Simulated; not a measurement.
**Te2Mo (2H monolayer): band gap by G0W0 on PBE**

Aim: the quasiparticle gap of Te2Mo (2H monolayer), starting from PBE.

Method: PBE, then G0W0 on it, plane waves, PAW.

**Experimental background.**

- Gap 1.352 ± 0.003 eV: free-particle direct gap at K; magneto-absorption of Rydberg excitons; 4 K; monolayer (exfoliated monolayer encapsulated in hBN; kappa assumed 4.4) (“Revealing exciton masses and dielectric properties of monolayer semiconductors with high magnetic fields”, 2019, pmc:6744484).

- Gap 1.175 eV: optical gap, A:1s exciton energy at zero field; optical transmission; 4 K; monolayer (exfoliated monolayer encapsulated in hBN) (“Revealing exciton masses and dielectric properties of monolayer semiconductors with high magnetic fields”, 2019, pmc:6744484).

- Gap 1.9 eV: quasiparticle gap from dI/dV spectrum; scanning tunneling spectroscopy; 9 K; monolayer (MBE-grown monolayer on HOPG, 1H domain) on HOPG (“Electronic Janus lattice and kagome-like bands in coloring-triangular MoTe2 monolayers”, 2023, pmc:10562484).

- Gap 1.1 eV: direct optical gap (A exciton) from PL; photoluminescence; 300 K; monolayer (exfoliated monolayer on 90 nm SiO2/Si) on SiO2/Si (“Direct versus indirect band gap emission and exciton-exciton annihilation in atomically thin molybdenum ditelluride (MoTe2)”, 2016, arxiv:1602.03071).

## 1. Starting point

The cell holds 3 atoms: 1 Mo and 2 Te. Its edges and angles: a = 3.961 Å, b = 3.961 Å, c = 34.900 Å, α = 90.0°, β = 90.0°, γ = 120.0°. Vacuum lies along c.

The start is a generated structure, not a measured one. Spin-orbit coupling is left out unless a step names it. The default PAW set here is soft_2. Its files were made with PBE. The Coulomb interaction is cut off across the vacuum.

## 2. Relaxing the structure

Gaps follow bond lengths, so the structure is brought to rest first.

This step: DFT, PBE, plane waves, PAW.

Contents of input.yaml:

```yaml
crystal:
  lattice:
    - [3.96064994, 0.0, 0.0]
    - [-1.98032497, 3.4300234635, 0.0]
    - [0.0, 0.0, 34.9]
  atoms:
    - { symbol: Mo, position: [0.3333333333, 0.6666666667, 0.5] }
    - { symbol: Te, position: [0.6666666667, 0.3333333333, 0.5554024539] }
    - { symbol: Te, position: [0.6666666667, 0.3333333333, 0.4445975461] }
  periodic: [true, true, false]
kpoints:
  mp_grid: { grid: [6, 6, 1] }
hamiltonian:
  xc: pbe
scf:
  occupations: { method: fermi_dirac, width: 0.02 }
relax:
  f_tol: 0.01
  max_steps: 100
  cell: {}
```

Launch:

```
> dft run input.yaml --threads 3 --pin off --max-ram 92160MiB --backend cuda --events-out ev --progress --plain --runs-dir out --devices 1 --max-vram 13GiB
```

Numbers of over 12 decimals in the logs are rounded to 6 here.

The program printed:

```text
GPUs: using 1 of 1 available (devices: 1).
Engine: dft, x86_64-unknown-linux-gnu
Pseudopotentials: kind: paw
Pseudopotential: Mo, paw, valence charge 14, recommended cutoff 420 eV (normal), Mo.paw
Pseudopotential: Te, paw, valence charge 16, recommended cutoff 420 eV (normal), Te.paw
Functional definition: PBE
  parameter kappa = 0.804
  parameter beta = 0.066725
  exchange = pbe_x(kappa = kappa, mu = beta*pi^2/3)
  correlation = pbe_c(beta = beta)
device memory: the entry about to start is reckoned to put 3.7 GiB on a device that reports 52.1 GiB free (of which the cap on the GPU budget leaves the run 13.0 GiB)
GPU FFT provider: cuFFT
GPU libraries: cuBLAS 13.8.2, cuFFT 12.4.0, cuSOLVER 12.3.4
Crystal: 3 atoms, lattice volume = 474.121 Å³
Basis set: ecut = 420 eV, 9357 PW (Γ), exchange–correlation on 54×54×480 points (8 copies of the dense FFT grid, shifted against one another)
Bands: 28, of which v1, the nominal top of the filled ones, is band 23 counted from 1 (22 counted from 0)
Symmetry: 12 space group operations
Space group: P-6m2 (ITA 187), of the structure as read, at distance tolerance 7.8e-5 Å
k-points: 7 of 36 (time reversal used)
Non-local potential: Mo, projectors of the file, l = 0: 3, l = 1: 2, l = 2: 2, l = 3: 1
Non-local potential: Te, projectors of the file, l = 0: 2, l = 1: 2, l = 2: 2, l = 3: 2
PAW form: soft (Blöchl's): semilocal exchange-correlation on the pseudo side does not see the compensation charge
PAW one-centre angular grid: Mo, 590 points (default); XC on 64 Gauss nodes
PAW one-centre angular grid: Te, 590 points (default); XC on 64 Gauss nodes
Initial density: superposition of atomic densities (neutral atoms: chi_scale 0, normalization atom), corrected by the library's trained network
Initial wavefunctions: pseudopotential atomic-orbital guess
GPU buffer pool allocated for 174960 grid points (all kernels)
GPU transforms: local potential and band sums: pruned to the plane-wave sphere, on 25×27×240
Functional: x = pbe(κ = 0.804, μ = 0.219515), c = pbe(β = 0.066725)
SCF iter   1: F=—  HF=-18915.360967 eV  |F-HF|=—  |Δ(HF+E_count)|=         —  Δρ=1.97e-3  dr2=1.99e-2  ethr=1.77e-3  ⟨swp⟩=15.0  Hψ=1289  notcnv=0
preconditioner: auto → Resta (q_TF=auto, 1.849 Å⁻¹)  ε∞=2.5  [insulator: Δε(μ)=0.642 eV  Ē_g=5.863 eV  σ=0.020 eV  W_gap=1.00  n_scr=38 (ndim 8)  ℏωp=7.2 eV  f_vac=0.771  D(μ)=0.00/eV (n_scr^D=0)  ε∞_Penn≈2.5  vacuum switching on, ρ_ref=2.5e-3 e/Å³]
SCF iter   2: F=—  HF=-18915.369979 eV  |F-HF|=—  |Δ(HF+E_count)|=   9.01e-3  Δρ=2.47e-3  dr2=9.04e-2  ethr=4.32e-5  ⟨swp⟩=4.0  Hψ=491  notcnv=0  defer=5
SCF iter   3: F=—  HF=-18915.363254 eV  |F-HF|=—  |Δ(HF+E_count)|=   6.72e-3  Δρ=7.98e-4  dr2=3.28e-3  ethr=4.32e-5  ⟨swp⟩=3.0  Hψ=296  notcnv=0  defer=5
SCF iter   4: F=—  HF=-18915.364842 eV  |F-HF|=—  |Δ(HF+E_count)|=   1.59e-3  Δρ=2.09e-4  dr2=2.41e-4  ethr=7.12e-6  ⟨swp⟩=2.1  Hψ=268  notcnv=0  defer=5
SCF iter   5: F=—  HF=-18915.365012 eV  |F-HF|=—  |Δ(HF+E_count)|=   1.70e-4  Δρ=3.64e-5  dr2=3.26e-6  ethr=5.24e-7  ⟨swp⟩=2.6  Hψ=341  notcnv=0  defer=5
SCF iter   6: F=—  HF=-18915.365111 eV  |F-HF|=—  |Δ(HF+E_count)|=   9.91e-5  Δρ=7.71e-6  dr2=5.29e-7  ethr=7.09e-9  ⟨swp⟩=3.0  Hψ=405  notcnv=0  defer=5
SCF iter   7: F=-18915.365111 eV  HF=-18915.365111 eV  |F-HF|=7.95e-8  |Δ(HF+E_count)|=   3.95e-7  Δρ=1.83e-6  dr2=1.68e-8  ethr=2.17e-10  ⟨swp⟩=6.9  Hψ=795  notcnv=0
SCF 1 converged in 7 iterations: F = -18915.365111 eV  dr2 = 1.68e-8
  greatest PAW one-centre occupation: 0.998 electrons in one spin orbital (limit 2), on the Mo atom at site 0 (counted from 0), in its partial waves of l = 0
relax step   1: F+E_penalty+E_count = -18915.36511132 eV  Δ(F+E_penalty+E_count) = +0.000e0 eV  max|allowed force component| = 2.232e0 eV/Å  Δτ_max = 0.0000 Å  P = -9.895 N/m  Ω = 474.121 Å³  fix = [c, alpha, beta]  reactions: c -0.000 N/m  (7 SCF iters, dr2 threshold 1.00e-7 eV, accepted)
[...]
relax step   2: F+E_penalty+E_count = -18916.12617698 eV  Δ(F+E_penalty+E_count) = -7.611e-1 eV  max|allowed force component| = 5.152e-1 eV/Å  Δτ_max = 0.1927 Å  P = -7.677 N/m  Ω = 461.893 Å³  energy of the carried Pulay correction = +3.270e-4 eV  fix = [c, alpha, beta]  reactions: c -0.000 N/m  (8 SCF iters, dr2 threshold 3.00e-7 eV, accepted)
[...]
relax step   3: F+E_penalty+E_count = -18916.56900752 eV  Δ(F+E_penalty+E_count) = -4.428e-1 eV  max|allowed force component| = 6.038e-1 eV/Å  Δτ_max = 0.0316 Å  P = -2.977 N/m  Ω = 417.700 Å³  energy of the carried Pulay correction = +1.584e-3 eV  fix = [c, alpha, beta]  reactions: c -0.000 N/m  (8 SCF iters, dr2 threshold 3.00e-7 eV, accepted)
[...]
relax step   4: F+E_penalty+E_count = -18916.72474017 eV  Δ(F+E_penalty+E_count) = -1.557e-1 eV  max|allowed force component| = 3.346e-2 eV/Å  Δτ_max = 0.1080 Å  P = +0.985 N/m  Ω = 375.342 Å³  energy of the carried Pulay correction = +2.912e-3 eV  fix = [c, alpha, beta]  reactions: c +0.000 N/m  (7 SCF iters, dr2 threshold 3.00e-7 eV, accepted)
[...]
relax step   5: F+E_penalty+E_count = -18916.72969382 eV  Δ(F+E_penalty+E_count) = -4.954e-3 eV  max|allowed force component| = 3.568e-2 eV/Å  Δτ_max = 0.0081 Å  P = -0.209 N/m  Ω = 382.993 Å³  energy of the carried Pulay correction = +2.662e-3 eV  fix = [c, alpha, beta]  reactions: c -0.000 N/m  (6 SCF iters, dr2 threshold 3.00e-7 eV, accepted)
[...]
relax step   6: F+E_penalty+E_count = -18916.72995431 eV  Δ(F+E_penalty+E_count) = -2.605e-4 eV  max|allowed force component| = 4.423e-3 eV/Å  Δτ_max = 0.0013 Å  P = +0.003 N/m  Ω = 381.979 Å³  energy of the carried Pulay correction = +2.695e-3 eV  fix = [c, alpha, beta]  reactions: c +0.000 N/m  (5 SCF iters, dr2 threshold 7.96e-8 eV, accepted)
[...]
relax step   7: F+E_penalty+E_count = -18916.72775878 eV  Δ(F+E_penalty+E_count) = +2.196e-3 eV  max|allowed force component| = 5.130e-3 eV/Å  Δτ_max = 0.0000 Å  P = -0.007 N/m  Ω = 381.979 Å³  fix = [c, alpha, beta]  reactions: c -0.000 N/m  stress off target by 6.65e-3 N/m on what of the cell is left free  SCF on the basis re-selected at this cell (its energy is not comparable with the rows above)  (8 SCF iters)
basis re-selected at this cell: Δ(F+E_penalty+E_count) = +2.196e-3 eV, ΔP = -0.010 N/m vs the last step (what re-selecting the basis moved, of the pressure what is left beyond the Pulay correction that the steps carried, after the strain that the cell walked since its last selection, with what the two solves' SCF thresholds leave and, on support functions, any second-order correction that the steps lacked; it is no measure of the basis error at this ecutwfc). The dense FFT grid was sized anew with the basis: this SCF ran on 24×24×240 points, the steps before it on 27×27×240, so part of this shift can come from that change (see relax.cell in the input reference). [rest of the remark cut]
SCF converged after 8 iterations
Free energy (F): -18916.727759 eV
Harris-Foulkes:  -18916.727759 eV  (|F-HF|=2.55e-11)
Internal energy: -18916.727759 eV  (E = F + TS)
E sigma→0 (E₀):  -18916.727759 eV
Fermi energy:    -4.330940 eV
--- Per-component energies (eV) ---
  E_band       = -1360.390191
  E_kinetic    = 802.737279
  E_local      = -123816.158160  (includes V_loc(G=0)·N_el)
  E_nonlocal   = -476.426005
  E_hartree    = 61735.898885
  E_xc         = -431.955023
  E_vxc        = -437.158203  (∫ρ·V_xc dr)
  E_paw        = -12526.921352  (= ΣΔE_a)
  E_vpaw       = -905.182340  (= ΣTr[D̂ρ^β])
  E_aug_tail   = -0.000323  (compensation charges beyond the density's cutoff)
  E_ewald      = 55796.096941
  E_smearing   = -0.000000  (= −TS)
  E_closure    = -0.000000  (closes the sum)
  Σ components = -18916.727759   (vs F -18916.727759, Δ=0.00e0)
--- Forces (eV/Å), atoms counted from 1 ---
  atom   1  Mo    -0.00000000     0.00000000     0.00000000
  atom   2  Te    -0.00000000    -0.00000000     0.00513010
  atom   3  Te     0.00000000    -0.00000000    -0.00513010
  max |Σ_I F_I| component: 9.25e-18 eV/Å
--- 2D stress c σ (N/m, compression-positive) ---
       -0.006650       0.000000       0.000000
        0.000000      -0.006650       0.000000
        0.000000       0.000000       0.000000
  P = ½ c Tr σ = -0.0067 N/m
--- Band table (eV; the first three rows and the last of 7) ---
  k-point 0: bands = [... 19 lower, -6.5070, -5.7419, -5.7419, -5.3210, -1.8307 (-1.8307°), -1.8307 (-1.8307°), -1.5599, -1.5599, ... 1 higher]
  k-point 1: bands = [... 19 lower, -6.2123, -6.1751, -5.6903, -5.4124, -2.9222, -2.7124, -2.2284, -1.5707, ... 1 higher]
  k-point 2: bands = [... 19 lower, -6.8534, -6.3087, -5.8118, -5.5526, -3.3997, -3.1479, -2.2458, -1.2994, ... 1 higher]
  k-point 6: bands = [... 19 lower, -7.7808, -7.7766, -6.5926, -4.8689, -3.7929, -2.9902, -2.3717, -0.8677, ... 1 higher]
  ° read free of the cell's end (the report's vacuum.weakly_bound_levels)
--- Relaxed structure (6 steps of the walk, 6 accepted, 1 SCFs on fresh bases) ---
  F+E_penalty+E_count = -18916.72775878 eV   max|allowed force component| = 5.130e-3 eV/Å   (the final SCF, on the basis selected at the relaxed cell)
  cell:  # Å, volume = 381.9791 Å³
    - [3.555018, 0, 0.0]
    - [-1.777509, 3.078736, 0.0]
    - [0.0, 0.0, 34.9]
  atoms:
    - { symbol: Mo, position: [0.333333, 0.666667, 0.5] }
    - { symbol: Te, position: [0.666667, 0.333333, 0.551801] }
    - { symbol: Te, position: [0.666667, 0.333333, 0.448199] }
```

It took 17 s on 1 × NVIDIA H100 80GB HBM3 (shared by 6 runs) with 3 threads of AMD EPYC 7R13 (Zen 3), shared host; peak memory 1.1 GiB; 21 s of CPU time.

Relaxation path:

```
step  energy less that of the first step (eV)  largest force component (eV/Å)  volume (Å³)
   1                                   0.0000                          2.2322       474.12
   2                                  -0.7611                          0.5152       461.89
   3                                  -1.2039                          0.6038       417.70
   4                                  -1.3596                          0.0335       375.34
   5                                  -1.3646                          0.0357       382.99
   6                                  -1.3648                          0.0044       381.98
  7*                                  -1.3626                          0.0051       381.98
```

Relaxation steps marked * repeat the geometry before them on a plane-wave basis chosen anew for their cell, so energy and pressure can jump there.

Forces are held to the 12 operations that the run works with; a distortion that breaks them can't arise in this run.

| cell as run | before | after | change |
| --- | --- | --- | --- |
| a (Å) | 3.961 | 3.555 | -10.2 % |
| b (Å) | 3.961 | 3.555 | -10.2 % |

The atoms that moved most (Å, along periodic axes as changes of fractional coordinates times the final cell, across vacuum about the mean position):

```
atom     dx     dy      dz  length
 Te3  0.000  0.000   0.126   0.126
 Te2  0.000  0.000  -0.126   0.126
```

The relaxed structure:

```xyz
3
Lattice="3.5550 0.0000 0.0000 -1.7775 3.0787 0.0000 0.0000 0.0000 34.9000" Properties=species:S:1:pos:R:3
Mo    0.0000    2.0525   17.4500
Te    1.7775    1.0262   19.2578
Te    1.7775    1.0262   15.6422
```

## 3. The PBE band structure

The cheap functional maps the bands first; the places of the edges decide which points the dearer methods must see.

The cell differs from the one that the last finished run ended in (c 34.900 → 30.400 Å).

Contents of input.yaml:

```yaml
crystal:
  lattice:
    - [3.5550178363, 0.0, 0.0]
    - [-1.7775089182, 3.0787357571, 0.0]
    - [0.0, 0.0, 30.4]
  atoms:
    - { symbol: Mo, position: [0.3333333333, 0.6666666667, 0.5] }
    - { symbol: Te, position: [0.6666666667, 0.3333333333, 0.5594686411] }
    - { symbol: Te, position: [0.6666666667, 0.3333333333, 0.4405313589] }
  periodic: [true, true, false]
kpoints:
  mp_grid: { grid: [6, 6, 1] }
  band_path:
    path:
      - [0, 0, 0]
      - [0.5, 0, 0]
      - [0.3333333333333, 0.3333333333333, 0]
      - [0, 0, 0]
    npoints: 10
hamiltonian:
  xc: pbe
scf:
  occupations: { method: fermi_dirac, width: 0.02 }
  n_extra_bands: 5
output:
  eigenvalues: true
  forces: true
  stress: true
  write_density: true
  write_potential: true
  elf: true
  volumetric_format: npy
```

The program printed:

```text
[...]
GPUs: using 1 of 1 available (devices: 1).
[...]
GPU FFT provider: cuFFT
GPU libraries: cuBLAS 13.8.2, cuFFT 12.4.0, cuSOLVER 12.3.4
Crystal: 3 atoms, lattice volume = 332.727 Å³
Basis set: ecut = 420 eV, 6407 PW (Γ), exchange–correlation on 48×48×432 points (8 copies of the dense FFT grid, shifted against one another)
Bands: 28, of which v1, the nominal top of the filled ones, is band 23 counted from 1 (22 counted from 0)
Symmetry: 12 space group operations
[...]
k-points: 7 of 36 (time reversal used)
[...]
GPU buffer pool allocated for 124416 grid points (all kernels)
[...]
SCF iter   1: F=—  HF=-18916.720097 eV  |F-HF|=—  |Δ(HF+E_count)|=         —  Δρ=2.28e-3  dr2=6.03e-3  ethr=1.77e-3  ⟨swp⟩=17.4  Hψ=1533  notcnv=0
[...]
SCF iter   7: F=-18916.727758 eV  HF=-18916.727758 eV  |F-HF|=1.17e-8  |Δ(HF+E_count)|=   4.51e-7  Δρ=1.91e-6  dr2=1.34e-8  ethr=2.17e-10  ⟨swp⟩=23.6  Hψ=2223  notcnv=0
SCF 1 converged in 7 iterations: F = -18916.727758 eV  dr2 = 1.34e-8
[...]
NSCF: frozen V_eff on 31 k-points
WARN: The output density's exchange-correlation potential varies sharply where the density is thin. Do not read a vacuum level from v_tot or v_xc, or from such a field of the output density. On a cell that repeats whose density bears no net charge and no dipole along the vacuum's axis use v_es (v_loc + v_h of the components); under efield.dipole_correction with no amplitude use v_es + v_field, which holds any externa [...]
SCF converged after 7 iterations
Free energy (F): -18916.727758 eV
[...]
Internal energy: -18916.727758 eV  (E = F + TS)
E sigma→0 (E₀):  -18916.727758 eV
Fermi energy:    -4.331129 eV
[...]
--- Forces (eV/Å), atoms counted from 1 ---
  atom   1  Mo     0.00000000    -0.00000000     0.00000000
  atom   2  Te    -0.00000000    -0.00000000     0.00510786
  atom   3  Te    -0.00000000    -0.00000000    -0.00510786
  max |Σ_I F_I| component: 1.16e-17 eV/Å
--- 2D stress c σ (N/m, compression-positive) ---
       -0.006760       0.000000       0.000000
        0.000000      -0.006760       0.000000
        0.000000       0.000000       0.000000
  P = ½ c Tr σ = -0.0068 N/m
--- Band table (eV; the first three rows and the last of 7) ---
  k-point 0: bands = [... 19 lower, -6.5071, -5.7421, -5.7421, -5.3212, -1.8309 (-1.8309°), -1.8309 (-1.8309°), -1.5601, -1.5601, ... 1 higher]
  k-point 1: bands = [... 19 lower, -6.2125, -6.1753, -5.6905, -5.4126, -2.9223, -2.7126, -2.2286, -1.5709, ... 1 higher]
  k-point 2: bands = [... 19 lower, -6.8536, -6.3089, -5.8120, -5.5528, -3.3999, -3.1481, -2.2459, -1.2996, ... 1 higher]
  k-point 6: bands = [... 19 lower, -7.7810, -7.7768, -6.5928, -4.8691, -3.7931, -2.9903, -2.3719, -0.8679, ... 1 higher]
  ° read free of the cell's end (the report's vacuum.weakly_bound_levels)
```

The job ended after 11 s (1 × NVIDIA H100 80GB HBM3 (shared by 6 runs) with 3 threads; peak memory 1 GiB; 9.2 s of CPU time).

The column dr2 measures how far the density is from self-consistency, as an energy; F and HF (Harris–Foulkes) agree once it is small.

This step gave:

```yaml
filled_bands: 23
gap: 1.076 eV
valence_top_at: K
conduction_bottom_at: K
least_direct_gap: 1.076 eV
cell_height: 30.40 Å
thickness_between_outer_atoms: 3.616 Å
ionisation_potential_top_face: 4.869 eV
electron_affinity_top_face: 3.793 eV
```

The gap is direct, at (0.333, 0.333, 0.000).

The electronic bands at the labelled points (eV, zero at the top of the highest nominally filled band):

```
  point  band 20  band 21  band 22  band 23  band 24  band 25  band 26  band 27
      Γ    -1.64    -0.87    -0.87    -0.45     3.04     3.04     3.31     3.31
halfway    -1.67    -1.15    -1.03    -0.77     1.50     2.13     2.20     3.46
      M    -2.27    -1.62    -0.73    -0.32     1.39     1.72     3.26     3.63
halfway    -2.65    -2.09    -1.61    -0.19     1.36     1.99     2.42     3.63
      K    -2.91    -2.91    -1.72     0.00     1.08     1.88     2.50     4.00
halfway    -2.44    -1.47    -0.82    -0.57     1.31     1.81     1.95     3.41
      Γ    -1.64    -0.87    -0.87    -0.45     3.04     3.04     3.31     3.31
```

ELF in the ca plane at fractional y = 0.333, with atoms of Te within 0.2 Å of it. It is the smooth field of the valence electrons, not physical close to the nuclei.

Ten even steps from '0' (0.00) to '9' (0.85), each cell a mean:
```
00000000000002478875566422466556887420000000
00000000000024799752135532553125799752000000
00000000000136899720014422441002799863100000
00000000000125899730025532552003799852100000
00000000000013689864356522565446898631000000
00000000000001247776666322366667775210000000
00000000000000001234442122124443210000000000
00000000000000000112331122113321100000000000
00000000000000124566664222246666542100000000
```
Columns run along c (16.0 Å, from fractional 0.21 to 0.73 of the cell), rows up along a (3.6 Å). Atoms in or near the plane, at fractional coordinates: Te at (0.56, 0.67), Te at (0.44, 0.67).

Valence density in the ca plane at fractional y = 0.333, with atoms of Te within 0.2 Å of it. It is the smooth field of the valence electrons, not physical close to the nuclei.

Values in e/Å³, 5 rows by 16 columns, each cell a mean:
```
 0  0  0  0  0  0  1  2  0  0  2  1  0  0  0  0
 0  0  0  0  0  0  3 10  0  0  8  5  0  0  0  0
 0  0  0  0  0  0  1  3  0  0  2  1  0  0  0  0
 0  0  0  0  0  0  0  0  0  0  0  0  0  0  0  0
 0  0  0  0  0  0  0  0  0  0  0  0  0  0  0  0
```
Columns run along c (16.0 Å, from fractional 0.21 to 0.73 of the cell), rows up along a (3.6 Å). Atoms in or near the plane, at fractional coordinates: Te at (0.56, 0.67), Te at (0.44, 0.67).

(Continued in part 2 of 2.)

[Paths, hosts, dates, memory and timing lines, banners, echoed tables and standing remarks are left out of the program output.]

[Logs are printed without paths, hosts, clocks, repeated set-up lines and the standing remarks that a program may print on its own settings, such as how far it seeks lower states.]

[Runs of the session that timed out or met a known fault of the program may be left out.]

[Cells called generated may have been cut or substituted from an entry of the Crystallography Open Database or the Materials Project.]

[Hosts, paths, dates, database ids (printed as entryN), source tags and the programs' standing remarks are cut or masked in the printed files.]
